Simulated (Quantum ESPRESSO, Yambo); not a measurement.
Two runs on TlBr (Pm-3m).

```cif
data_structure
_symmetry_space_group_name_H-M 'P 1'
_symmetry_Int_Tables_number 1
_cell_length_a 3.9800
_cell_length_b 3.9800
_cell_length_c 3.9800
_cell_angle_alpha 90.000
_cell_angle_beta 90.000
_cell_angle_gamma 90.000
_cell_volume 63.04
loop_
_atom_site_label
_atom_site_type_symbol
_atom_site_fract_x
_atom_site_fract_y
_atom_site_fract_z
_atom_site_occupancy
Tl1 Tl 0.00000 0.00000 0.00000 1
Br2 Br 0.50000 0.50000 0.50000 1
```

The cell and positions come from the Crystallography Open Database and are kept as given unless a step says otherwise. Spin-orbit coupling is left out unless a run names it.

The first (Yambo, G0W0 on PBE, norm-conserving files, 4×4×4 mesh, 111 bands, screening to 149.7 eV, Godby-Needs plasmon pole) moved the gap on the mesh from 1.86 eV to 3.39 eV.

Q: What gap does the second give (Yambo, evGW on PBE, norm-conserving files, 4×4×4 mesh, 111 bands, screening to 149.7 eV, Godby-Needs plasmon pole, carried to self-consistency)?

4.01 eV, that is +0.61 eV from the first. Updating W too weakens the screening and widens the gap further.

The 4×4×4 mesh is coarse for this cell, which bears on the long-range parts of exchange and screening.

Where an edge is built on 6p states of lead, bismuth or thallium, scalar-relativistic gaps usually stand too wide, by a few tenths to over one eV.

Wall times in the study that this comes from, which may hold more runs than are used here (PBE, TlBr, 2 atoms, cutoff 76 Ry), all on 4 MPI ranks of Intel Xeon 6975P-C (Granite Rapids), shared host:

| program | run | k-mesh | bands | screening cutoff | frequencies | runs | wall time |
| --- | --- | --- | --- | --- | --- | --- | --- |
| Quantum ESPRESSO's pw.x | SCF | 6×6×6 | – | – | – | 1 | 6.8 s |
| Quantum ESPRESSO's pw.x | states at fixed density | 4×4×4 | 111 | – | – | 1 | 6.6 s |

Each time is that of one step. Some steps read the files of earlier runs, which need not all be listed here.

[Paths, hosts, dates, memory and timing lines, banners, echoed tables and standing remarks are left out of the program output.]

[Logs are printed without paths, hosts, clocks, repeated set-up lines and the standing remarks that a program may print on its own settings, such as how far it seeks lower states.]

[Runs of the session that timed out or met a known fault of the program may be left out.]

[Hosts, paths, dates, database ids (printed as entryN), source tags and the programs' standing remarks are cut or masked in the printed files.]

[This study's Quantum ESPRESSO runs used version 7.5.]
